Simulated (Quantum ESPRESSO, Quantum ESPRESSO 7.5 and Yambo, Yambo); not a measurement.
**Excitons of ZnSe (Stilleite) on ever denser meshes**

Aim: the absorption spectrum of ZnSe (Stilleite) with electron-hole interaction, and what each part of the kernel does.

Program: Quantum ESPRESSO 7.5 and Yambo 5.3.0. Level of theory: PBE and many-body steps on it, plane waves. Results are calculated unless marked as measured.

## Step 1: Set-up

It takes space group F-43m (No. 216, cubic). The conventional cell has a = 5.668 Å, b = 5.668 Å, c = 5.668 Å, α = 90.00°, β = 90.00°, γ = 90.00°. Nearest to Zn lie 4 Se at 2.45 Å. Nearest to Se lie 4 Zn at 2.45 Å. Farther neighbours and most contacts between anions are not listed.

The cell and positions come from the Crystallography Open Database and are kept as given unless a step says otherwise.

## Step 2: Empty states on the mesh, 4×4×4 mesh, 89 bands

This step: Quantum ESPRESSO 7.5; DFT, PBE, plane waves, norm-conserving pseudopotentials.

The sums over transitions need many empty states on a uniform mesh; this step solves for them.

pw.in reads:

```
&control
  calculation = 'nscf'
  prefix = 'x'
  outdir = 'o'
  pseudo_dir = 'pseudo'
/
&system
  ibrav = 0
  nat = 2
  ntyp = 2
  ecutwfc = 104.0
  nbnd = 89
  force_symmorphic = .true.
/
&electrons
  conv_thr = 1e-9
  electron_maxstep = 80
  diago_full_acc = .true.
  diago_thr_init = 5e-6
/
ATOMIC_SPECIES
  Zn 65.38 Zn.upf
  Se 78.971 Se.upf
CELL_PARAMETERS angstrom
  -0.0000000000 2.8338000000 2.8338000000
  2.8338000000 -0.0000000000 2.8338000000
  2.8338000000 2.8338000000 0.0000000000
ATOMIC_POSITIONS crystal
  Zn 0.0000000000 0.0000000000 0.0000000000
  Se 0.2500000000 0.2500000000 0.2500000000
K_POINTS automatic
  4 4 4 0 0 0
```

Command:

```
$ OMP_NUM_THREADS=1 mpirun -n 8 pw.x -nk 4 -in pw.in > pw.out
```

Log:

```text
Program PWSCF v.7.5 starts

     This program is part of the open-source Quantum ESPRESSO suite
     for quantum simulation of materials; please cite
         "P. Giannozzi et al., J. Phys.:Condens. Matter 21 395502 (2009);
         "P. Giannozzi et al., J. Phys.:Condens. Matter 29 465901 (2017);
         "P. Giannozzi et al., J. Chem. Phys. 152 154105 (2020);
     in publications or presentations arising from this work. More details at

     Atomic positions and unit cell read from directory:
     o/x.save/

     Message from routine setup:
[...]
-198.4430-137.9212-137.9212-137.9212-116.4660 -70.6257 -70.6257 -70.6257
[...]
66.8190  66.8190  66.8650  68.6406  68.6406  68.7404  68.8674  68.8674
    69.9700  70.4084  73.0952  73.0952  73.3192  73.4134  73.4134  74.2608
    77.1718

          k = 0.3536 0.0000 0.0000 (  5457 PWs)   bands (ev):

     [... further k-points ...]

     highest occupied, lowest unoccupied level (ev):     8.7791   10.0703

     XML data file, pseudopotentials, collected wavefunctions

=------------------------------------------------------------------------------=
   JOB DONE.
=------------------------------------------------------------------------------=
```

Elapsed: 4.9 s, on 8 MPI ranks of Arm Neoverse V1, shared host; peak memory 0.54 GiB; 38 s of CPU time.

This step gave:

```
gap                                                           : 1.291 eV
k of the valence top                                          : 0, 0, 0
k of the conduction bottom                                    : 0, 0, 0
least direct gap                                              : 1.291 eV
k points computed                                             : 8
lowest point of the top converged band, above the valence top : 67.8994 eV
```

On this mesh the gap is 1.291 eV.

The density comes from a self-consistent run that is not shown.

## Step 3: Conversion and set-up

This step: Yambo 5.3.0; conversion and set-up on PBE, plane waves, norm-conserving pseudopotentials.

The states are converted to the many-body program's format and the q mesh is built.

Command:

```
$ (cd o/x.save; p2y > p2y.log; mv SAVE ../..); yambo > setup.log
```

Log:

```text
 Yambo, version 5.3.0

 [02] CORE Variables Setup
 =========================

  [02.01] Unit cells
  ==================

  Cell kind             :  FCC
  Atoms in the cell     :  Zn  Se
  number of Zn atoms    :  1
  number of Se atoms    :  1

  List of atomic masses
  Mass of Zn    :  65.38000
  Mass of Se    :  78.97100

  List of atomic coordinates    : [cc]
  Zn1       :  0.000000  0.000000  0.000000  order 1
  Se1       :  2.677553  2.677553  2.677553  order 2

  Alat factors          :  5.355106  5.355106  5.355106 [a.u.]
  Direct lattice volume :  307.1384 [a.u.]
[...]
==========================================

 IBZ Q-points                                      :   8
 BZ  Q-points                                      :   64

 K/Q-points units:
 rlu = crystal or reduced units; cc = cartesian coordinates; iku = interal k-units

 Q [1]          [rlu]:  0.000000  0.000000  0.000000
 Q [2]          [rlu]:  0.33641E-17  0.33641E-17  0.25000
 Q [3]          [rlu]: -0.67283E-17 -0.67283E-17 -0.50000
[...]
Q [7]          [rlu]:  0.12061E-16 -0.50000     -0.50000
 Q [8]          [rlu]:  0.250000 -0.500000 -0.250000

  [03.01] X indexes
  =================

   [03.01.01] Sigma indexes
   ========================

 [06] Game Over & Game summary
```

## Step 4: Screening and self-energy, 4×4×4 mesh, 89 bands, screening to 129.3 eV

G0W0 replaces the xc potential by the self-energy, built once from these orbitals. Only a window of levels is corrected, while the sums run over the empty bands that the input names.

This step: G0W0 on PBE, plane waves, norm-conserving pseudopotentials.

gw1.in reads:

```
HF_and_locXC
gw0
dyson
ppa
em1d
rim_cut
RandQpts= 1000000
RandGvec= 1 RL
EXXRLvcs= 104 Ry
VXCRLvcs= 416 Ry
Chimod= "HARTREE"
% BndsRnXp
 1 | 89 |
%
NGsBlkXp= 9.5 Ry
% LongDrXp
 1 | 1 | 1 |
%
% GbndRnge
 1 | 89 |
%
DysSolver= "n"
ExtendOut
PPAPntXp= 27.21138 eV
% QPkrange
 1 | 1 | 21 | 24 |
%
```

Command:

```
$ OMP_NUM_THREADS=1 mpirun -n 8 yambo -F gw1.in -J gw1 -C gw1 > gw1.log
```

Log:

```text
 Yambo, version 5.3.0

 [02] CORE Variables Setup
 =========================

  [... cell, symmetries and grids as in the set-up ...]

  [02.05] Energies & Occupations
  ==============================

  [X] === General ===
  [X] Electronic Temperature                        :  0.000000  0.000000 [eV K]
  [X] Bosonic    Temperature                        :  0.000000  0.000000 [eV K]
  [X] Finite Temperature mode                       : no
  [X] El. density                                   :  0.96675E+24 [cm-3]
[...]
Sx RL components                                 :   5601

   QP @ state[ 1 ] K range                          :  1  1
   QP @ state[ 1 ] b range                          :  21  24
   GF energies kind                                 : Perdew, Burke & Ernzerhof(X)+Perdew, Burke & Ernzerhof(C)
   GF WF`s kind                                     : Perdew, Burke & Ernzerhof(X)+Perdew, Burke & Ernzerhof(C)
   Xs energies kind                                 : Perdew, Burke & Ernzerhof(X)+Perdew, Burke & Ernzerhof(C)
   Xs WF`s kind                                     : Perdew, Burke & Ernzerhof(X)+Perdew, Burke & Ernzerhof(C)

 [11] Game Over & Game summary
```

This step gave:

```yaml
g0w0_gap_on_the_points_computed: 2.042 eV
starting_gap_on_the_mesh: 1.291 eV
k_of_the_valence_top: 0, 0, 0
k_of_the_conduction_bottom: 0, 0, 0
least_direct_g0w0_gap_on_the_computed_points: 2.042 eV
```

The gap on the mesh goes from 1.29 eV to 2.04 eV, a correction of +0.75 eV.

The gap opens by 0.751 eV; the next steps shift the empty bands rigidly by 0.751 eV.

## Step 5: Empty states on the mesh, 4×4×4 mesh, 32 bands

This step: Quantum ESPRESSO 7.5; DFT, PBE, plane waves, norm-conserving pseudopotentials.

pw.in: that of step 2 with these lines changed.

```diff
@@ -11,3 +11,3 @@
   ecutwfc = 104.0
-  nbnd = 89
+  nbnd = 32
   force_symmorphic = .true.
```

Command:

```
$ OMP_NUM_THREADS=1 mpirun -n 8 pw.x -nk 4 -in pw.in > pw.out
```

Log:

```text
[banner, memory and clock lines left out]
Program PWSCF v.7.5 starts

     Atomic positions and unit cell read from directory:
     o/x.save/

     Message from routine setup:
     using ibrav=0 with symmetry is DISCOURAGED, use correct ibrav instead

     bravais-lattice index     =            0
     lattice parameter (alat)  =       7.5733  a.u.
     unit-cell volume          =     307.1384 (a.u.)^3
     number of atoms/cell      =            2
     number of atomic types    =            2
     number of electrons       =        44.00
[...]
k = 0.1768 0.1768-0.1768 (  5492 PWs)   bands (ev):

  -198.4430-137.9212-137.9212-137.9212-116.4660 -70.6257 -70.6257 -70.6257
[...]
k =-0.3536-0.3536 0.3536 (  5480 PWs)   bands (ev):

  -198.4430-137.9212-137.9212-137.9212-116.4660 -70.6257 -70.6257 -70.6257
[...]
2.6235   2.6235   2.7648   3.5572   7.9125   7.9125  11.3263  15.1724
    15.1724  17.3605  19.7558  21.9151  21.9151  23.0073  23.3240  23.3240

          k = 0.3536 0.0000 0.0000 (  5457 PWs)   bands (ev):

     [... further k-points ...]

     highest occupied, lowest unoccupied level (ev):     8.7791   10.0703

     XML data file, pseudopotentials, collected wavefunctions
```

Run time: 1.6 s. Hardware: 8 MPI ranks; peak memory 0.05 GiB; 12 s of CPU time.

This step gave:

| Quantity | Value |
| --- | --- |
| gap | 1.291 eV |
| k of the valence top | 0, 0, 0 |
| k of the conduction bottom | 0, 0, 0 |
| least direct gap | 1.291 eV |
| k points computed | 8 |
| lowest point of the top converged band, above the valence top | 13.07 eV |

On this mesh the gap is 1.291 eV.

## Step 6: Conversion and set-up

This step: Yambo 5.3.0; conversion and set-up on PBE, plane waves, norm-conserving pseudopotentials.

Command:

```
$ (cd o/x.save; p2y > p2y.log; mv SAVE ../..); yambo > setup.log
```

Log:

```text
 Yambo, version 5.3.0

 [02] CORE Variables Setup
 =========================

  [02.01] Unit cells
  ==================

  Cell kind             :  FCC
  Atoms in the cell     :  Zn  Se
  number of Zn atoms    :  1
  number of Se atoms    :  1

  List of atomic masses
  Mass of Zn    :  65.38000
  Mass of Se    :  78.97100

  List of atomic coordinates    : [cc]
  Zn1       :  0.000000  0.000000  0.000000  order 1
  Se1       :  2.677553  2.677553  2.677553  order 2

  Alat factors          :  5.355106  5.355106  5.355106 [a.u.]
  Direct lattice volume :  307.1384 [a.u.]
[...]
==========================================

 IBZ Q-points                                      :   8
 BZ  Q-points                                      :   64

 K/Q-points units:
 rlu = crystal or reduced units; cc = cartesian coordinates; iku = interal k-units

 Q [1]          [rlu]:  0.000000  0.000000  0.000000
 Q [2]          [rlu]:  0.33641E-17  0.33641E-17  0.25000
 Q [3]          [rlu]: -0.67283E-17 -0.67283E-17 -0.50000
[...]
Q [7]          [rlu]:  0.12061E-16 -0.50000     -0.50000
 Q [8]          [rlu]:  0.250000 -0.500000 -0.250000

  [03.01] X indexes
  =================

   [03.01.01] Sigma indexes
   ========================

 [06] Game Over & Game summary
```

[end of part 1 of 4]

[Paths, hosts, dates, memory and timing lines, banners, echoed tables and standing remarks are left out of the program output.]

[Logs are printed without paths, hosts, clocks, repeated set-up lines and the standing remarks that a program may print on its own settings, such as how far it seeks lower states.]

[Runs of the session that timed out or met a known fault of the program may be left out.]

[Hosts, paths, dates, database ids (printed as entryN), source tags and the programs' standing remarks are cut or masked in the printed files.]
